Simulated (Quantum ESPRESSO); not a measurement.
## SnO2 (Cassiterite): band edges against volume

How do the gap and the masses of SnO2 (Cassiterite) follow its volume? The cell was relaxed beforehand at this level; its volume lies 1.7 % over that of the starting entry.

Method: DFT PBEsol, scalar-relativistic, plane waves, GBRV ultrasoft pseudopotentials, in Quantum ESPRESSO 7.5.

**1. The starting structure**

Symmetry: P4_2/mnm, No. 136, tetragonal system. The conventional cell has a = 4.759 Å, b = 4.759 Å, c = 3.211 Å, α = 90.00°, β = 90.00°, γ = 90.00°. Nearest to Sn lie 6 O at 2.06 to 2.07 Å. O has 3 Sn at 2.06 to 2.07 Å nearest. Farther neighbours and most contacts between anions are not listed.

**2. Ground state**

The ground state of the cell from which the strained cells are made.

Input file scf.in:

```
 &control
    calculation='scf',
    prefix='x',
    outdir='./tmp',
    pseudo_dir='./pseudo',
    tprnfor=.true.,
    tstress=.true.,
 /
 &system
    ibrav=0,
    nat=6,
    ntyp=2,
    ecutwfc=45.0,
    ecutrho=270.0,
    occupations='fixed',
    nbnd=28,
 /
 &electrons
    conv_thr=1.0d-12,
    mixing_beta=0.7,
    electron_maxstep=100,
 /
ATOMIC_SPECIES
 Sn    118.7100  Sn.upf
 O      15.9990  O.upf
CELL_PARAMETERS angstrom
     4.758994353    0.000000000    0.000000000
     0.000000000    4.758994353    0.000000000
     0.000000000    0.000000000    3.210808480
ATOMIC_POSITIONS crystal
 Sn     0.000000000   0.000000000   0.000000000
 Sn     0.500000000   0.500000000   0.500000000
 O      0.306190928   0.306190928   0.000000000
 O      0.193809072   0.806190928   0.500000000
 O      0.693809072   0.693809072   0.000000000
 O      0.806190928   0.193809072   0.500000000
K_POINTS automatic
 6 6 8 0 0 0
```

Command:

```
OMP_NUM_THREADS=1 mpirun -n 4 pw.x -nk 4 -in scf.in > scf.out
```

Log:

```text
Program PWSCF v.7.5

     This program is part of the open-source Quantum ESPRESSO suite
     for quantum simulation of materials; please cite
         "P. Giannozzi et al., J. Phys.:Condens. Matter 21 395502 (2009);
         "P. Giannozzi et al., J. Phys.:Condens. Matter 29 465901 (2017);
         "P. Giannozzi et al., J. Chem. Phys. 152 154105 (2020);
     in publications or presentations arising from this work. More details at

     Message from routine setup:
[...]
Total force =     0.000017     Total SCF correction =     0.000000

     Computing stress (Cartesian axis) and pressure

          total   stress  (Ry/bohr**3)                   (kbar)     P=       -1.49
  -0.00000905   0.00000000   0.00000000           -1.33        0.00        0.00
   0.00000000  -0.00000905   0.00000000            0.00       -1.33        0.00
   0.00000000   0.00000000  -0.00001220            0.00        0.00       -1.79

     Writing all to output data dir ./tmp/x.save/ :
     XML data file, charge density, pseudopotentials, collected wavefunctions

   JOB DONE.
[key lines of the parts left out:]
!    total energy              =    -446.90605681 Ry
convergence has been achieved in  12 iterations
```

It took 26 s on 4 MPI ranks of Arm Neoverse V1, shared host; peak memory 0.11 GiB; 1.8 min of CPU time.

Numbers from this step:

| Item | Value |
| --- | --- |
| free energy | -6080.4667 eV |
| energy per atom | -1013.4111 eV |
| volume per atom | 12.12 Å³ |
| pressure | -0.1483 GPa |
| gap on the ground-state mesh | 0.9707 eV |

At this level the gap is 0.97 eV on the k-mesh of the self-consistent run, which can miss the band edges.

**3. Cell, V/V0 = 1**

The geometry is relaxed under the constraints or the target pressure that the input names.

The unstrained member of the series.

relax.in, as its differences from scf.in of step 2:

```diff
@@ -1,3 +1,3 @@
  &control
-    calculation='scf',
+    calculation='vc-relax',
     prefix='x',
@@ -7,2 +7,5 @@
     tstress=.true.,
+    forc_conv_thr=1.5d-04,
+    etot_conv_thr=1.0d-06,
+    nstep=40,
  /
@@ -14,9 +17,16 @@
     ecutrho=270.0,
-    occupations='fixed',
-    nbnd=28,
+    occupations='smearing',
+    smearing='gaussian',
+    degauss=0.001,
  /
  &electrons
-    conv_thr=1.0d-12,
+    conv_thr=1.0d-10,
     mixing_beta=0.7,
     electron_maxstep=100,
+ /
+ &ions
+ /
+ &cell
+    press_conv_thr=0.1,
+    cell_dofree='shape',
  /
```

Command:

```
OMP_NUM_THREADS=1 mpirun -n 4 pw.x -nk 4 -in relax.in > relax.out
```

Log:

```text
[banner, memory and clock lines left out]
Program PWSCF v.7.5

     Message from routine setup:
     using ibrav=0 with symmetry is DISCOURAGED, use correct ibrav instead

     G-vector sticks info

     bravais-lattice index     =            0
     lattice parameter (alat)  =       8.9932  a.u.
     unit-cell volume          =     490.7286 (a.u.)^3
     number of atoms/cell      =            6
     number of atomic types    =            2
[...]
atom    6 type  2   force =    -0.00000928    0.00000928    0.00000000

     Total force =     0.000026     Total SCF correction =     0.000000

     Computing stress (Cartesian axis) and pressure

          total   stress  (Ry/bohr**3)                   (kbar)     P=       -1.43
[...]
0.00000000  -0.00000950   0.00000000            0.00       -1.40        0.00
   0.00000000   0.00000000  -0.00001017            0.00        0.00       -1.50

     XML data file, charge density, pseudopotentials, collected wavefunctions
[key lines of the parts left out:]
!    total energy              =    -446.90605787 Ry
the Fermi energy is    10.0722 ev
convergence has been achieved in  12 iterations
```

The job ended after 74 s (4 MPI ranks; peak memory 0.11 GiB).

Little changed from the start: no atom moved by 0.005 Å and no cell edge by 0.1 %.

The pressure is -0.14 GPa.

**4. Band edges, V/V0 = 1**

The curvature is taken from levels at small steps around each extremum, in 13 directions and at two step lengths.

Input file bands.in:

```
 &control
  verbosity = 'high'
    calculation='bands',
    prefix='x',
    outdir='./tmp',
    pseudo_dir='./pseudo',
 /
 &system
  nbnd = 38
    ibrav=0,
    nat=6,
    ntyp=2,
    ecutwfc=45.0,
    ecutrho=270.0,
    occupations='smearing',
    smearing='gaussian',
    degauss=0.001,
 /
 &electrons
  diago_full_acc = .true.
  diago_thr_init = 1.0d-9
    conv_thr=1.0d-10,
    mixing_beta=0.7,
    electron_maxstep=100,
 /
  ATOMIC_SPECIES
 Sn    118.7100  Sn.upf
 O      15.9990  O.upf
CELL_PARAMETERS angstrom
     4.759255942    0.000000000    0.000000000
     0.000000000    4.759255942    0.000000000
     0.000000000    0.000000000    3.210455530
ATOMIC_POSITIONS crystal
 Sn     0.000000000   0.000000000   0.000000000
 Sn     0.500000000   0.500000000   0.500000000
 O      0.306190813   0.306190813   0.000000000
 O      0.193809187   0.806190813   0.500000000
 O      0.693809187   0.693809187   0.000000000
 O      0.806190813   0.193809187   0.500000000
K_POINTS crystal
 106
   0.000000000  0.000000000  0.000000000 1
   0.006059673  0.000000000  0.000000000 1
   0.000000000  0.006059673  0.000000000 1
   0.000000000  0.000000000  0.004087679 1
   0.004284836  0.004284836  0.000000000 1
   0.004284836 -0.004284836  0.000000000 1
   0.004284836  0.000000000  0.002890425 1
   0.004284836  0.000000000 -0.002890425 1
      [... 98 more points cut here ...]
```

Command:

```
OMP_NUM_THREADS=1 mpirun -n 4 pw.x -nk 4 -in bands.in > bands.out
```

Log:

```text
[banner, memory and clock lines left out]
Program PWSCF v.7.5

     Atomic positions and unit cell read from directory:
     ./tmp/x.save/
     Atomic positions from file used, from input discarded

     Message from routine setup:
     using ibrav=0 with symmetry is DISCOURAGED, use correct ibrav instead

     G-vector sticks info

     bravais-lattice index     =            0
     lattice parameter (alat)  =       8.9932  a.u.
     unit-cell volume          =     490.7286 (a.u.)^3
     number of atoms/cell      =            6
     number of atomic types    =            2
[...]
k = 0.0000 0.0061 0.0000 (  2529 PWs)   bands (ev):

[...]
21.0544  21.0548  21.5103  21.5563  24.0169  25.6939

          k = 0.0000 0.0000 0.0061 (  2521 PWs)   bands (ev):

[...]
21.0547  21.0547  21.5101  21.5563  24.0172  25.6918

     [... levels at further points cut ...]
          k = 0.0131-0.0131-0.0131 (  2516 PWs)   bands (ev):

[...]
5.1151   5.2142   6.0878   7.1521   7.2430   7.9182   7.9191   8.4218
     8.4314   9.1909  10.1834  15.0686  15.2792  15.2807  19.3051  19.4669
    21.0523  21.0533  21.5095  21.5556  24.0106  25.6863

     XML data file, pseudopotentials, collected wavefunctions
```

Run time: 29 s. Hardware: 4 MPI ranks; peak memory 0.09 GiB; 2 min of CPU time.

Principal masses from central differences at 0.008 and 0.03 1/Å; none where several bands meet, where no mass tensor could be fitted or where the gap at the point is too small for a parabola; 0.04 and 0.08 1/Å away from Γ, extrapolated to zero step, since the plane-wave count jumps with k. Band extrema:

| band | point | k1 | k2 | k3 | valleys in the zone | degeneracy | E - E_VBM (eV) | direct gap there (eV) | m1 (m_e) | m2 (m_e) | m3 (m_e) | DOS mass of one valley (m_e) | conductivity mass (m_e) | non-parabolicity (1/eV) |
| --- | --- | --- | --- | --- | --- | --- | --- | --- | --- | --- | --- | --- | --- | --- |
| conduction | Γ | 0 | 0 | 0 | 1 | 1 | 0.9713 | 0.9713 | 0.17 | 0.188 | 0.188 | 0.182 | 0.182 | - |
| valence | Γ | 0 | 0 | 0 | 1 | 1 | 0 | 0.9713 | 1.26 | 1.26 | 1.75 | 1.41 | 1.39 | - |

The gap is 0.971 eV.

**5. Cell, V/V0 = 0.98**

The volume is imposed; shape and ions relax where symmetry leaves them free.

The cell differs from the one that the last finished run ended in (a 4.759 → 4.727 Å, b 4.759 → 4.727 Å, c 3.210 → 3.189 Å).

relax.in, as its differences from that of step 3:

```diff
@@ -36,5 +36,5 @@
 CELL_PARAMETERS angstrom
-     4.758994353    0.000000000    0.000000000
-     0.000000000    4.758994353    0.000000000
-     0.000000000    0.000000000    3.210808480
+     4.727053831    0.000000000    0.000000000
+     0.000000000    4.727053831    0.000000000
+     0.000000000    0.000000000    3.189258780
 ATOMIC_POSITIONS crystal
```

Command:

```
OMP_NUM_THREADS=1 mpirun -n 4 pw.x -nk 4 -in relax.in > relax.out
```

Log:

```text
[banner, memory and clock lines left out]
Program PWSCF v.7.5

     Message from routine setup:
     using ibrav=0 with symmetry is DISCOURAGED, use correct ibrav instead

     G-vector sticks info

     bravais-lattice index     =            0
     lattice parameter (alat)  =       8.9328  a.u.
     unit-cell volume          =     480.9140 (a.u.)^3
     number of atoms/cell      =            6
     number of atomic types    =            2
[...]
atom    6 type  2   force =     0.00003281   -0.00003281   -0.00000000

     Total force =     0.000093     Total SCF correction =     0.000000

     Computing stress (Cartesian axis) and pressure

          total   stress  (Ry/bohr**3)                   (kbar)     P=       39.59
[...]
0.00000000   0.00026991   0.00000000            0.00       39.70        0.00
   0.00000000   0.00000000   0.00026755            0.00        0.00       39.36

     XML data file, charge density, pseudopotentials, collected wavefunctions
[key lines of the parts left out:]
!    total energy              =    -446.90375942 Ry
the Fermi energy is    10.5290 ev
convergence has been achieved in  12 iterations
```

Run time: 1.9 min. Hardware: 4 MPI ranks; peak memory 0.12 GiB.

The steps of the relaxation:

```csv
step,energy less that of the first step (eV),largest force (eV/Å),volume (Å³)
1,0.0000,0.0699,71.26
2,-0.0008,0.0260,71.26
3,-0.0011,0.0097,71.26
4,-0.0011,0.0072,71.26
5,-0.0011,0.0011,71.26
6,-0.0010,0.0012,71.26
```

| conventional cell, symmetrised | before | after | change |
| --- | --- | --- | --- |
| a (Å) | 4.727 | 4.720 | -0.2 % |
| b (Å) | 4.727 | 4.720 | -0.2 % |
| c (Å) | 3.189 | 3.199 | +0.3 % |
| volume (Å³/atom) | 11.88 | 11.88 | +0.0 % |

The pressure is 3.96 GPa.

The cell grew by 0.0 % in volume.

**6. Band edges, V/V0 = 0.98**

Input file bands.in:

```
 &control
  verbosity = 'high'
    calculation='bands',
    prefix='x',
    outdir='./tmp',
    pseudo_dir='./pseudo',
 /
 &system
  nbnd = 38
    ibrav=0,
    nat=6,
    ntyp=2,
    ecutwfc=45.0,
    ecutrho=270.0,
    occupations='smearing',
    smearing='gaussian',
    degauss=0.001,
 /
 &electrons
  diago_full_acc = .true.
  diago_thr_init = 1.0d-9
    conv_thr=1.0d-10,
    mixing_beta=0.7,
    electron_maxstep=100,
 /
  ATOMIC_SPECIES
 Sn    118.7100  Sn.upf
 O      15.9990  O.upf
CELL_PARAMETERS angstrom
     4.719580259    0.000000000    0.000000000
     0.000000000    4.719580259    0.000000000
     0.000000000    0.000000000    3.199367318
ATOMIC_POSITIONS crystal
 Sn     0.000000000   0.000000000   0.000000000
 Sn     0.500000000   0.500000000   0.500000000
 O      0.305885398   0.305885398   0.000000000
 O      0.194114602   0.805885398   0.500000000
 O      0.694114602   0.694114602   0.000000000
 O      0.805885398   0.194114602   0.500000000
K_POINTS crystal
 106
   0.000000000  0.000000000  0.000000000 1
   0.006009156  0.000000000  0.000000000 1
   0.000000000  0.006009156  0.000000000 1
   0.000000000  0.000000000  0.004073561 1
   0.004249115  0.004249115  0.000000000 1
   0.004249115 -0.004249115  0.000000000 1
   0.004249115  0.000000000  0.002880443 1
   0.004249115  0.000000000 -0.002880443 1
      [... 98 more points cut here ...]
```

Command:

```
OMP_NUM_THREADS=1 mpirun -n 4 pw.x -nk 4 -in bands.in > bands.out
```

Log:

```text
[banner, memory and clock lines left out]
Program PWSCF v.7.5

     Atomic positions and unit cell read from directory:
     ./tmp/x.save/
     Atomic positions from file used, from input discarded

     Message from routine setup:
     using ibrav=0 with symmetry is DISCOURAGED, use correct ibrav instead

     G-vector sticks info

     bravais-lattice index     =            0
     lattice parameter (alat)  =       8.9328  a.u.
     unit-cell volume          =     480.9140 (a.u.)^3
     number of atoms/cell      =            6
     number of atomic types    =            2
[...]
k = 0.0000 0.0060 0.0000 (  2453 PWs)   bands (ev):

[...]
21.6517  21.6521  21.9835  22.0237  24.6020  25.9919

          k = 0.0000 0.0000 0.0060 (  2449 PWs)   bands (ev):

[...]
21.6520  21.6520  21.9832  22.0237  24.6023  25.9899

     [... levels at further points cut ...]
          k = 0.0130-0.0130-0.0130 (  2455 PWs)   bands (ev):

[...]
5.3659   5.4316   6.3129   7.4449   7.5901   8.2239   8.2248   8.7173
     8.7262   9.4961  10.6983  15.5231  15.6584  15.6611  19.7127  19.8798
    21.6495  21.6503  21.9824  22.0230  24.5956  25.9852

     XML data file, pseudopotentials, collected wavefunctions
```

It took 29 s on 4 MPI ranks; peak memory 0.12 GiB.

Principal masses from central differences at 0.008 and 0.03 1/Å; none where several bands meet, where no mass tensor could be fitted or where the gap at the point is too small for a parabola; 0.04 and 0.08 1/Å away from Γ, extrapolated to zero step, since the plane-wave count jumps with k. Band extrema:

| band | point | k1 | k2 | k3 | valleys in the zone | degeneracy | E - E_VBM (eV) | direct gap there (eV) | m1 (m_e) | m2 (m_e) | m3 (m_e) | DOS mass of one valley (m_e) | conductivity mass (m_e) | non-parabolicity (1/eV) |
| --- | --- | --- | --- | --- | --- | --- | --- | --- | --- | --- | --- | --- | --- | --- |
| conduction | Γ | 0 | 0 | 0 | 1 | 1 | 1.182 | 1.182 | 0.179 | 0.201 | 0.201 | 0.193 | 0.193 | - |
| valence | Γ | 0 | 0 | 0 | 1 | 1 | 0 | 1.182 | 1.25 | 1.25 | 1.68 | 1.38 | 1.36 | - |

The gap is 1.182 eV, +211 meV against the first member of the series.

**7. Cell, V/V0 = 1.02**

The cell differs from the one that the last finished run ended in (a 4.720 → 4.791 Å, b 4.720 → 4.791 Å, c 3.199 → 3.232 Å).

relax.in, as its differences from that of step 5:

```diff
@@ -36,5 +36,5 @@
 CELL_PARAMETERS angstrom
-     4.727053831    0.000000000    0.000000000
-     0.000000000    4.727053831    0.000000000
-     0.000000000    0.000000000    3.189258780
+     4.790511790    0.000000000    0.000000000
+     0.000000000    4.790511790    0.000000000
+     0.000000000    0.000000000    3.232072732
 ATOMIC_POSITIONS crystal
```

Command:

```
OMP_NUM_THREADS=1 mpirun -n 4 pw.x -nk 4 -in relax.in > relax.out
```

Log:

```text
[banner, memory and clock lines left out]
Program PWSCF v.7.5

     Message from routine setup:
     using ibrav=0 with symmetry is DISCOURAGED, use correct ibrav instead

     G-vector sticks info

     bravais-lattice index     =            0
     lattice parameter (alat)  =       9.0528  a.u.
     unit-cell volume          =     500.5432 (a.u.)^3
     number of atoms/cell      =            6
     number of atomic types    =            2
[...]
atom    6 type  2   force =    -0.00001193    0.00001193   -0.00000000

     Total force =     0.000034     Total SCF correction =     0.000000

     Computing stress (Cartesian axis) and pressure

          total   stress  (Ry/bohr**3)                   (kbar)     P=      -37.37
[...]
0.00000000  -0.00025515   0.00000000            0.00      -37.53        0.00
   0.00000000   0.00000000  -0.00025189            0.00        0.00      -37.05

     XML data file, charge density, pseudopotentials, collected wavefunctions
[key lines of the parts left out:]
!    total energy              =    -446.90568970 Ry
the Fermi energy is     9.1801 ev
convergence has been achieved in  12 iterations
```

Elapsed: 2.1 min, on 4 MPI ranks; peak memory 0.12 GiB.

The steps of the relaxation:

| step | energy less that of the first step (eV) | largest force (eV/Å) | volume (Å³) |
| --- | --- | --- | --- |
| 1 | 0.0000 | 0.0652 | 74.17 |
| 2 | -0.0008 | 0.0324 | 74.17 |
| 3 | -0.0012 | 0.0027 | 74.17 |
| 4 | -0.0013 | 0.0063 | 74.17 |
| 5 | -0.0013 | 0.0043 | 74.17 |
| 6 | -0.0013 | 0.0003 | 74.17 |
| 7 | -0.0011 | 0.0004 | 74.17 |

| conventional cell, symmetrised | before | after | change |
| --- | --- | --- | --- |
| a (Å) | 4.791 | 4.799 | +0.2 % |
| b (Å) | 4.791 | 4.799 | +0.2 % |
| c (Å) | 3.232 | 3.220 | -0.4 % |
| volume (Å³/atom) | 12.36 | 12.36 | +0.0 % |

The pressure is -3.74 GPa.

The cell grew by 0.0 % in volume.

**8. Band edges, V/V0 = 1.02**

Input file bands.in:

```
 &control
  verbosity = 'high'
    calculation='bands',
    prefix='x',
    outdir='./tmp',
    pseudo_dir='./pseudo',
 /
 &system
  nbnd = 38
    ibrav=0,
    nat=6,
    ntyp=2,
    ecutwfc=45.0,
    ecutrho=270.0,
    occupations='smearing',
    smearing='gaussian',
    degauss=0.001,
 /
 &electrons
  diago_full_acc = .true.
  diago_thr_init = 1.0d-9
    conv_thr=1.0d-10,
    mixing_beta=0.7,
    electron_maxstep=100,
 /
  ATOMIC_SPECIES
 Sn    118.7100  Sn.upf
 O      15.9990  O.upf
CELL_PARAMETERS angstrom
     4.799238252    0.000000000    0.000000000
     0.000000000    4.799238252    0.000000000
     0.000000000    0.000000000    3.220329653
ATOMIC_POSITIONS crystal
 Sn     0.000000000   0.000000000   0.000000000
 Sn     0.500000000   0.500000000   0.500000000
 O      0.306559838   0.306559838   0.000000000
 O      0.193440162   0.806559838   0.500000000
 O      0.693440162   0.693440162   0.000000000
 O      0.806559838   0.193440162   0.500000000
K_POINTS crystal
 106
   0.000000000  0.000000000  0.000000000 1
   0.006110580  0.000000000  0.000000000 1
   0.000000000  0.006110580  0.000000000 1
   0.000000000  0.000000000  0.004100251 1
   0.004320833  0.004320833  0.000000000 1
   0.004320833 -0.004320833  0.000000000 1
   0.004320833  0.000000000  0.002899315 1
   0.004320833  0.000000000 -0.002899315 1
      [... 98 more points cut here ...]
```

Command:

```
OMP_NUM_THREADS=1 mpirun -n 4 pw.x -nk 4 -in bands.in > bands.out
```

Log:

```text
[banner, memory and clock lines left out]
Program PWSCF v.7.5

     Atomic positions and unit cell read from directory:
     ./tmp/x.save/
     Atomic positions from file used, from input discarded

     Message from routine setup:
     using ibrav=0 with symmetry is DISCOURAGED, use correct ibrav instead

     G-vector sticks info

     bravais-lattice index     =            0
     lattice parameter (alat)  =       9.0528  a.u.
     unit-cell volume          =     500.5432 (a.u.)^3
     number of atoms/cell      =            6
     number of atomic types    =            2
[...]
k = 0.0000 0.0061 0.0000 (  2569 PWs)   bands (ev):

[...]
20.4734  20.4738  21.0634  21.1035  23.4604  25.4132

          k = 0.0000 0.0000 0.0061 (  2569 PWs)   bands (ev):

[...]
20.4737  20.4737  21.0632  21.1036  23.4607  25.4109

     [... levels at further points cut ...]
          k = 0.0132-0.0132-0.0132 (  2577 PWs)   bands (ev):

[...]
4.8743   5.0057   5.8715   6.8660   6.9073   7.6257   7.6266   8.1361
     8.1465   8.8958   9.6947  14.6274  14.9159  14.9169  18.9164  19.0763
    20.4714  20.4726  21.0627  21.1030  23.4543  25.4046

     XML data file, pseudopotentials, collected wavefunctions
```

Run time: 30 s. Hardware: 4 MPI ranks; peak memory 0.12 GiB.

Principal masses from central differences at 0.008 and 0.03 1/Å; none where several bands meet, where no mass tensor could be fitted or where the gap at the point is too small for a parabola; 0.04 and 0.08 1/Å away from Γ, extrapolated to zero step, since the plane-wave count jumps with k. Band extrema:

| band | point | k1 | k2 | k3 | valleys in the zone | degeneracy | E - E_VBM (eV) | direct gap there (eV) | m1 (m_e) | m2 (m_e) | m3 (m_e) | DOS mass of one valley (m_e) | conductivity mass (m_e) | non-parabolicity (1/eV) |
| --- | --- | --- | --- | --- | --- | --- | --- | --- | --- | --- | --- | --- | --- | --- |
| conduction | Γ | 0 | 0 | 0 | 1 | 1 | 0.7766 | 0.7766 | 0.161 | 0.176 | 0.176 | 0.171 | 0.171 | - |
| valence | Γ | 0 | 0 | 0 | 1 | 1 | 0 | 0.7766 | 1.28 | 1.28 | 1.82 | 1.43 | 1.42 | - |

The gap is 0.777 eV, -195 meV against the first member of the series.

[end of part 1 of 3]

[Launcher and loader lines and one remark on files are left out of these logs.]

[Logs are printed without paths, hosts, clocks, repeated set-up lines and the standing remarks that a program may print on its own settings, such as how far it seeks lower states.]

[Hosts, paths, dates, database ids (printed as entryN), source tags and the programs' standing remarks are cut or masked in the printed files.]
